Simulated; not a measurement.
# Polarisability and absorbance of two-dimensional FeH2SO (model structure), part 2 of 2

Wanted: the polarisability per area and the absorbance of a FeH2SO (model structure) sheet. The structure is a model built here, which may or may not match a known phase.

DFT, PBE+U, plane-wave PAW, default files, scalar-relativistic, independent-particle optical response without local fields.

So far. Step 3 (Ground state and bands): There is a gap, 2.80 eV on the path, so no carriers' term is needed. The cell is left with forces up to 0.01 eV/Å after its relaxation.

**4. Spectrum**

With the density converged, the vertical transitions are summed over the zone.

This step: DFT, PBE+U, plane-wave PAW, default files, scalar-relativistic, independent-particle optical response without local fields.

The input, input.yaml:

```yaml
crystal:
  lattice:
    - [3.5329770802, -0.7648375477, 0.0]
    - [1.1147348591, 3.8712205316, 0.0]
    - [0.0, 0.0, 32.5561320781]
  atoms:
    - { symbol: Fe, position: [0.1144060241, 0.530721124, 0.3022003295], spin: 3.0 }
    - { symbol: S, position: [0.0554769945, 0.0309075787, 0.3434832755] }
    - { symbol: O, position: [0.6100189193, 0.531030353, 0.2723952821] }
    - { symbol: H, position: [0.3917767581, 1.0121850224, 0.3623329881] }
    - { symbol: H, position: [0.6216125841, 0.3568672019, 0.2517499424] }
  periodic: [true, true, false]
magnetization:
  spin_polarized: true
kpoints:
  mp_grid: { grid: [7, 7, 1] }
scf:
  occupations: { method: gaussian, width: 0.02 }
hamiltonian:
  xc: pbe
  pseudopotentials: { kind: paw }
  hubbard: [{ species: Fe, l: d, u_eff: 5.3 }]
output:
  optics:
    e_range: [0, 15]
    de: 0.05
    sigma: 0.1
    nscf_kmesh: { grid: [10, 10, 1] }
    bands: { spectra_wanted_up_to: 15 }
```

On the command line:

```console
dft run input.yaml --threads 4 --pin off --max-ram 8192MiB --backend cpu --events-out ev --progress --plain --runs-dir out
```

Numbers of over 12 decimals in the logs are rounded to 6 here.

Output:

```text
[...]
Crystal: 5 atoms, lattice volume = 473.025 Å³
Basis set: ecut = 420 eV, 9233 PW (Γ)
Bands: 22, of which v1, the nominal top of the filled ones, is band 15 counted from 1 (14 counted from 0)
Symmetry: 1 space group operations
[...]
k-points: 25 of 49 (time reversal used)
[...]
Starting moments: Σ|m| = 3 μB on 1 of 5 sites
[...]
SCF iter   1: F=—  HF=-5980.183869 eV  |F-HF|=—  |Δ(HF+E_count)|=         —  Δρ=2.64e-2 (↑2.64e-2 ↓2.52e-2)  dr2=7.11e0  dr2_m=1.34e0  M=4.000 μB ∫|m|=4.010 μB  β_m=1.00  ethr=3.10e-3  ⟨swp⟩=12.7  Hψ=8423  notcnv=0
[...]
SCF iter  50: F=-5980.508676 eV  HF=-5980.508676 eV  |F-HF|=6.55e-11  |Δ(HF+E_count)|=  2.46e-11  Δρ=3.14e-8 (↑1.86e-8 ↓3.14e-8)  dr2=5.31e-12  dr2_m=1.20e-12  M=4.000 μB ∫|m|=4.021 μB  ethr=1.00e-12  ⟨swp⟩=15.0  Hψ=6917  notcnv=0
SCF 1 converged in 50 iterations: F = -5980.508676 eV  dr2 = 5.31e-12
[...]
output.optics: what the bands over the 91 summed would add to eps1, eps2 and the energy-loss function is held between a lower and an upper bound (7 Lanczos steps). eps1, eps2 and their loss function (loss_summed_bands) are given on every row as the summed bands alone make them. Along an axis, on a row where the two bounds hold the loss function to about 1 % of the greater of itself and 0.5 % of |1/eps|, its cell (loss_completed) is given, with the completed eps1 and eps2 that it is formed of (a cell that is left empty reads nan in the table and null in the record). The two bounds hold it so along every axis on all 301 rows up to 15.000 eV. [rest of the remark cut]
SCF converged after 50 iterations
Magnetization: 4.0000 μB (17.0000 up, 13.0000 down)
Absolute magnetization: 4.0212 μB (∫|ρ↑−ρ↓|, with the PAW one-centre terms)
[...]
Per-site moments (μB) at R_I (Å): [(3.357446, 0.840479), (0.00790348, 0.560728), (0.025433, 0.400325), (0.0036791, 0.560728), (0.00285185, 0.400325)]
Free energy (F): -5980.508676 eV
[...]
Internal energy: -5980.508676 eV  (E = F + TS)
E sigma→0 (E₀):  -5980.508676 eV
Fermi energy:    -4.051198 eV
[...]
--- Band table (eV; the first three rows and the last of 50) ---
  k-point 0 ↑: bands = [... 11 lower, -9.3078, -8.5394, -7.2513, -6.7870, -5.7466, -5.4648, -2.6503, -1.0157, ... 3 higher]
  k-point 1 ↑: bands = [... 11 lower, -9.3303, -8.5628, -7.3273, -6.8242, -5.9875, -5.6183, -2.3985, -0.7462, ... 3 higher]
  k-point 2 ↑: bands = [... 11 lower, -9.3597, -8.6884, -7.6113, -6.9000, -6.4342, -5.6697, -1.8076, -0.3231, ... 3 higher]
  k-point 24 ↓: bands = [... 11 lower, -6.7097, -5.9720, -1.7981, -1.5921, -1.4454, -0.7751, -0.1967, 0.7891, ... 3 higher]
  the weakly bound empty levels are not read free of the cell's end (hubbard_term)
Occupation matrices written to <dir>
```

Run time: 2.9 min. Hardware: 4 threads of Intel Xeon 6975P-C (Granite Rapids), shared host; peak memory 3.7 GiB; 9.9 min of CPU time.

Numbers from this step:

| Quantity | Value |
| --- | --- |
| site moments | 3.357, 0.007903, 0.02543, 0.003679, 0.002852 μB |
| static polarisability along x | 1.087 Å |
| onset (0.5 % absorbance, or the direct gap if higher) | 4.035 eV |
| strongest absorbance peak | 10.61 eV |
| peak absorbance | 9.696 % |
| least direct gap on the mesh | 2.815 eV |
| bands summed | 91 |
| spectra valid up to | 20.00 eV |
| program's estimate of the k-sum error in Im epsilon | 0.05 % |
| electrons in the f-sum | 14.19 |

The absorbance of the free sheet has structure finer than the step of the table below, so its rows give means over 0.5 eV, whole bins alone (the curve runs from 0 to 15 eV). Peaks (eV: height): E ∥ x 6.25: 6.80, 7.70: 8.04, 9.15: 8.44, 10.60: 9.69; E ∥ y 4.50: 3.90, 5.45: 6.07, 6.30: 6.23, 8.50: 8.15, 9.50: 7.88, 10.60: 6.74.

Table of absorbance of the free sheet by photon energy; means over each step:

| photon energy (eV) | E ∥ x (%) | E ∥ y (%) |
| --- | --- | --- |
| 2.0 | 0 | 0 |
| 2.5 | 0.00196 | 0.00360 |
| 3.0 | 0.190 | 0.234 |
| 3.5 | 0.382 | 0.325 |
| 4.0 | 0.651 | 0.780 |
| 4.5 | 1.80 | 3.45 |
| 5.0 | 2.84 | 3.38 |
| 5.5 | 4.78 | 5.34 |
| 6.0 | 6.33 | 5.47 |
| 6.5 | 5.83 | 5.54 |
| 7.0 | 6.51 | 5.63 |
| 7.5 | 7.17 | 6.42 |
| 8.0 | 6.85 | 6.80 |
| 8.5 | 6.36 | 7.55 |
| 9.0 | 7.52 | 6.38 |
| 9.5 | 7.93 | 7.49 |
| 10.0 | 8.46 | 5.76 |
| 10.5 | 9.22 | 6.20 |
| 11.0 | 8.85 | 6.01 |
| 11.5 | 7.08 | 6.02 |
| 12.0 | 5.77 | 5.59 |
| 12.5 | 4.81 | 5.31 |
| 13.0 | 3.88 | 4.75 |
| 13.5 | 3.31 | 4.41 |
| 14.0 | 3.23 | 4.04 |
| 14.5 | 3.07 | 3.93 |

The Im polarisability per area has structure finer than the step of the table below, so its rows give means over 0.5 eV, whole bins alone (the curve runs from 0 to 15 eV). Peaks (eV: height): E ∥ x 5.90: 1.87, 6.95: 1.79, 7.70: 1.79, 9.15: 1.59, 10.60: 1.59; E ∥ y 4.45: 1.43, 5.45: 1.86, 6.25: 1.66, 7.65: 1.60, 8.45: 1.65, 9.50: 1.42.

Table of Im polarisability per area by photon energy; means over each step:

| photon energy (eV) | E ∥ x (Å) | E ∥ y (Å) |
| --- | --- | --- |
| 2.0 | 0 | 0 |
| 2.5 | 0.00113 | 0.00207 |
| 3.0 | 0.0972 | 0.121 |
| 3.5 | 0.172 | 0.147 |
| 4.0 | 0.254 | 0.303 |
| 4.5 | 0.639 | 1.25 |
| 5.0 | 0.915 | 1.10 |
| 5.5 | 1.43 | 1.61 |
| 6.0 | 1.77 | 1.52 |
| 6.5 | 1.50 | 1.42 |
| 7.0 | 1.57 | 1.34 |
| 7.5 | 1.62 | 1.44 |
| 8.0 | 1.45 | 1.43 |
| 8.5 | 1.26 | 1.51 |
| 9.0 | 1.42 | 1.19 |
| 9.5 | 1.43 | 1.34 |
| 10.0 | 1.45 | 0.963 |
| 10.5 | 1.52 | 0.990 |
| 11.0 | 1.39 | 0.913 |
| 11.5 | 1.05 | 0.876 |
| 12.0 | 0.804 | 0.776 |
| 12.5 | 0.637 | 0.705 |
| 13.0 | 0.488 | 0.603 |
| 13.5 | 0.399 | 0.537 |
| 14.0 | 0.374 | 0.473 |
| 14.5 | 0.344 | 0.444 |

Table of Re polarisability per area by photon energy:

| photon energy (eV) | E ∥ x (Å) | E ∥ y (Å) |
| --- | --- | --- |
| 0.0 | 1.09 | 1.10 |
| 0.5 | 1.09 | 1.10 |
| 1.0 | 1.11 | 1.12 |
| 1.5 | 1.14 | 1.16 |
| 2.0 | 1.19 | 1.22 |
| 2.5 | 1.28 | 1.32 |
| 3.0 | 1.44 | 1.46 |
| 3.5 | 1.49 | 1.54 |
| 4.0 | 1.75 | 2.03 |
| 4.5 | 1.73 | 1.57 |
| 5.0 | 1.88 | 1.73 |
| 5.5 | 1.86 | 1.12 |
| 6.0 | 1.08 | 0.768 |
| 6.5 | 0.599 | 0.483 |
| 7.0 | 0.601 | 0.579 |
| 7.5 | 0.620 | 0.693 |
| 8.0 | 0.218 | 0.379 |
| 8.5 | 0.346 | 0.00440 |
| 9.0 | 0.387 | 0.0684 |
| 9.5 | 0.289 | -0.137 |
| 10.0 | -0.0637 | -0.274 |
| 10.5 | -0.177 | -0.113 |
| 11.0 | -0.576 | -0.202 |
| 11.5 | -0.792 | -0.293 |
| 12.0 | -0.721 | -0.339 |
| 12.5 | -0.707 | -0.376 |
| 13.0 | -0.597 | -0.382 |
| 13.5 | -0.487 | -0.341 |
| 14.0 | -0.430 | -0.330 |
| 14.5 | -0.441 | -0.285 |
| 15.0 | -0.380 | -0.269 |

**5. Summary of results**

| Quantity | Value |
| --- | --- |
| gap on the path | 2.80 eV |
| static polarisability along x | 1.09 Å |
| onset (0.5 % absorbance, or the direct gap if higher) | 4.04 eV |
| strongest absorbance peak | 10.6 eV |
| peak absorbance | 9.70 % |

At this level (PBE+U, independent particles) the FeH2SO sheet has a static in-plane polarisability of 1.09 Å and absorbs 0.0 % of green light at normal incidence (E ∥ x). The absorbance passes 0.5 % only at 4.04 eV, 1.22 eV above the least direct gap: the lowest transitions are weak or forbidden for this polarisation, or few states take part. In the base run the highest peak of the absorbance is 9.7 % of normally incident light, at 10.61 eV (E ∥ x, up to 15 eV). Excitons and phonon-assisted transitions are missing, and so are local fields. In the base run ε includes the program's bounded estimate of what the bands above those summed add. The magnetic state comes from one start and need not be the lowest. In the base run the cell is 32.6 Å high, and the in-plane polarisability is (ε − 1) times that height over 4π; a run in another cell uses its own height.

[Logs are printed without paths, hosts, clocks, repeated set-up lines and the standing remarks that a program may print on its own settings, such as how far it seeks lower states.]

[Hosts, paths, dates, database ids (printed as entryN), source tags and the programs' standing remarks are cut or masked in the printed files.]
